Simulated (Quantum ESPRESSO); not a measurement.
## V2O3 (Karelianite): one coupling from two orders, and a test

Can a spin model with one coupling foretell the energy of a further order of V2O3 (Karelianite)?

Main program and level: Quantum ESPRESSO 7.5; LDA; plane waves with GBRV 1.5 LDA potentials, no spin-orbit coupling.

## 1. Starting point

It takes space group R-3c (No. 167, trigonal). The conventional cell has a = 4.952 Å, b = 4.952 Å, c = 14.002 Å, α = 90.00°, β = 90.00°, γ = 120.00°. V has 6 O at 1.96 to 2.06 Å nearest. O has 4 V at 1.96 to 2.06 Å nearest. Farther neighbours and most contacts between anions are not listed.

The cell comes from the Crystallography Open Database.

## 2. The parallel order

All energies count from this run.

pw.in reads:

```
&CONTROL
  calculation = 'scf'
  prefix = 'pwscf'
  outdir = './tmp'
  pseudo_dir = './pseudo'
  disk_io = 'nowf'
/
&SYSTEM
  ibrav = 0
  celldm(1) = 8
  nat = 10
  ntyp = 2
  ecutwfc = 40
  ecutrho = 280
  nbnd = 62
  occupations = 'smearing'
  smearing = 'fd'
  degauss = 0.00367493
  nspin = 2
  starting_magnetization(1) = 0.1538
  starting_magnetization(2) = 0
/
&ELECTRONS
  conv_thr = 2d-08
  electron_maxstep = 150
  mixing_beta = 0.3
/
ATOMIC_SPECIES
V      50.9415 v_lda_v1.4.uspp.F.UPF
O      15.9990 o_lda_v1.2.uspp.F.UPF
CELL_PARAMETERS alat
   0.5848702355717    0.3376749879451    1.1024977165342
  -0.5848702355717    0.3376749879451    1.1024977165342
   0.0000000000000   -0.6753499758902    1.1024977165342
ATOMIC_POSITIONS crystal
V       0.3463000000    0.3463000000    0.3463000000
V       0.1537000000    0.1537000000    0.1537000000
V       0.6537000000    0.6537000000    0.6537000000
V       0.8463000000    0.8463000000    0.8463000000
O       0.5650000000    0.9350000000    0.2500000000
O       0.2500000000    0.5650000000    0.9350000000
O       0.9350000000    0.2500000000    0.5650000000
O       0.4350000000    0.0650000000    0.7500000000
O       0.7500000000    0.4350000000    0.0650000000
O       0.0650000000    0.7500000000    0.4350000000
K_POINTS automatic
6 6 6 0 0 0
```

Started as:

```bash
OMP_NUM_THREADS=1 mpirun -n 4 pw.x -nk 4 -in pw.in > pw.out
```

The log of the run:

```text
Program PWSCF v.7.5 starts
     [... lines left out ...]
     number of atoms/cell      =           10
     [... lines left out ...]
     number of electrons       =        88.00
     number of Kohn-Sham states=           62
     kinetic-energy cutoff     =      40.0000  Ry
     charge density cutoff     =     280.0000  Ry
     scf convergence threshold =      2.0E-08
     [... lines left out ...]
     12 Sym. Ops., with inversion, found ( 6 have fractional translation)
     [... lines left out ...]
     number of k points=    32  Fermi-Dirac smearing, width (Ry)=  0.0037
     [... lines left out ...]
     iteration # 13     ecut=    40.00 Ry     beta= 0.30
     [... lines left out ...]
     Magnetic moment per site  (integrated on atomic sphere of radius R)
     atom   1 (R=0.191)  charge=  9.7320  magn=  0.8303
     atom   2 (R=0.191)  charge=  9.7320  magn=  0.8303
     atom   3 (R=0.191)  charge=  9.7320  magn=  0.8303
     atom   4 (R=0.191)  charge=  9.7320  magn=  0.8303
     atom   5 (R=0.191)  charge=  5.4195  magn=  0.0012
     atom   6 (R=0.191)  charge=  5.4195  magn=  0.0012
     atom   7 (R=0.191)  charge=  5.4195  magn=  0.0012
     atom   8 (R=0.191)  charge=  5.4195  magn=  0.0012
     atom   9 (R=0.191)  charge=  5.4195  magn=  0.0012
     atom  10 (R=0.191)  charge=  5.4195  magn=  0.0012
     [... lines left out ...]
     the Fermi energy is    13.0309 ev
!    total energy              =    -774.87744645 Ry
     estimated scf accuracy    <          1.8E-09 Ry
     smearing contrib. (-TS)   =      -0.00294512 Ry
     [... lines left out ...]
     total magnetization       =     4.40 Bohr mag/cell
     absolute magnetization    =     4.51 Bohr mag/cell
     convergence has been achieved in  13 iterations
   JOB DONE.
```

Wall time 88 s (4 MPI ranks of Arm Neoverse V2, shared host); peak memory 0.68 GiB; 5.9 min of CPU time.

Spin moment in the atom's sphere by atom:

```csv
atom,spin moment in the atom's sphere (μB)
V1,0.830
V2,0.830
V3,0.830
V4,0.830
O5,0.001
O6,0.001
O7,0.001
O8,0.001
O9,0.001
O10,0.001
```

Numbers from this step:

```
smearing term TS       : 0.04007 eV
magnetization          : 4.401 μB
absolute magnetization : 4.505 μB
final state            : ferromagnetic
```

## 3. The orders used for the fit

The other orders were run with the same settings, on meshes that hold the same points. Free energies are divided by the number of V atoms; q is in fractions of the reciprocal vectors of the first run's cell.

```csv
order,atoms,mesh,free energy (eV),eV per V,largest moment (μB)
F ++++,10,6×6×6,-10542.7447,-2635.6862,0.83
AF +-+-,10,6×6×6,-10542.5676,-2635.6419,0.82
```

## 4. Counting neighbours

With E = −Σ J e_i·e_j over ordered pairs of unit vectors, turning a neighbour from parallel to opposed costs 2J a V atom. So an order lies 2 Σ n J over the parallel one, n being the opposed neighbours in each shell.

```csv
shell,distance (Å),neighbours,opposed in AF +-+-,opposed in AF +--+
J1,2.70,1,1,1
J2,2.88,3,0,3
```

Only J1 is kept, as an effective coupling that takes up all reversed shells.

## 5. Solving

```
2 × 1 × J1 = +44.3 meV    (AF +-+-)
J1 = +22.15 meV
```

## 6. The test

The couplings now give the orders that were left out:

```
2 × 1 × (+22.15) = +44.3 meV    (AF +--+)
```

The runs themselves:

```csv
order,atoms,mesh,free energy (eV),eV per V,largest moment (μB),over the parallel order (meV),foretold (meV)
AF +--+,10,6×6×6,-10542.8074,-2635.7018,0.94,-15.7,+44.3
```

## 7. One more shell

One way to take up the miss is the next shell. Both differences then fix both couplings, and no order is left for a test.

```
2 × 1 × J1 = +44.3 meV    (AF +-+-)
2 × 1 × J1 + 2 × 3 × J2 = -15.7 meV    (AF +--+)
J1 = +22.15 meV
J2 = -10.00 meV
```

## 8. Results

| Quantity | Value |
| --- | --- |
| effective J1 (V–V at 2.70 Å) | 22.1 meV |
| largest miss on the orders left out | 60 meV |
| J1 with two shells | 22.1 meV |
| J2 with two shells | -10 meV |

The model misses the order left out by 60 meV, 135 % of the largest energy difference, so it fails: these couplings alone don't describe the crystal. With the next shell added the couplings are J1 = +22.15 and J2 = -10.00 meV, untested. The largest moment changes by 12 % between the orders. Shells that were dropped are folded into the couplings or show in the miss. The smearing terms TS of the orders run from 10 to 28 meV a seeded atom, so the differences would change at a smaller width: an order with a larger TS is lowered more by the smearing. No Hubbard term acts here. In such compounds local and semilocal functionals without one often delocalise the d electrons, and can shrink or lose moments and miss the size, sign and order of the couplings. The smearing term is large for its width, so states at the Fermi level are partly filled: at this level the cell is a metal or has a gap of a few widths at most.

[Logs and program files are shortened in this print: banners, set-up blocks, solver, clock and traceback lines can be left out without a mark of their own.]

[Logs are printed without paths, hosts, clocks, repeated set-up lines and the standing remarks that a program may print on its own settings, such as how far it seeks lower states.]

[Hosts, paths, dates, database ids (printed as entryN), source tags and the programs' standing remarks are cut or masked in the printed files.]

[Where a cell is said to come from a database of computed structures, the database is the Materials Project.]
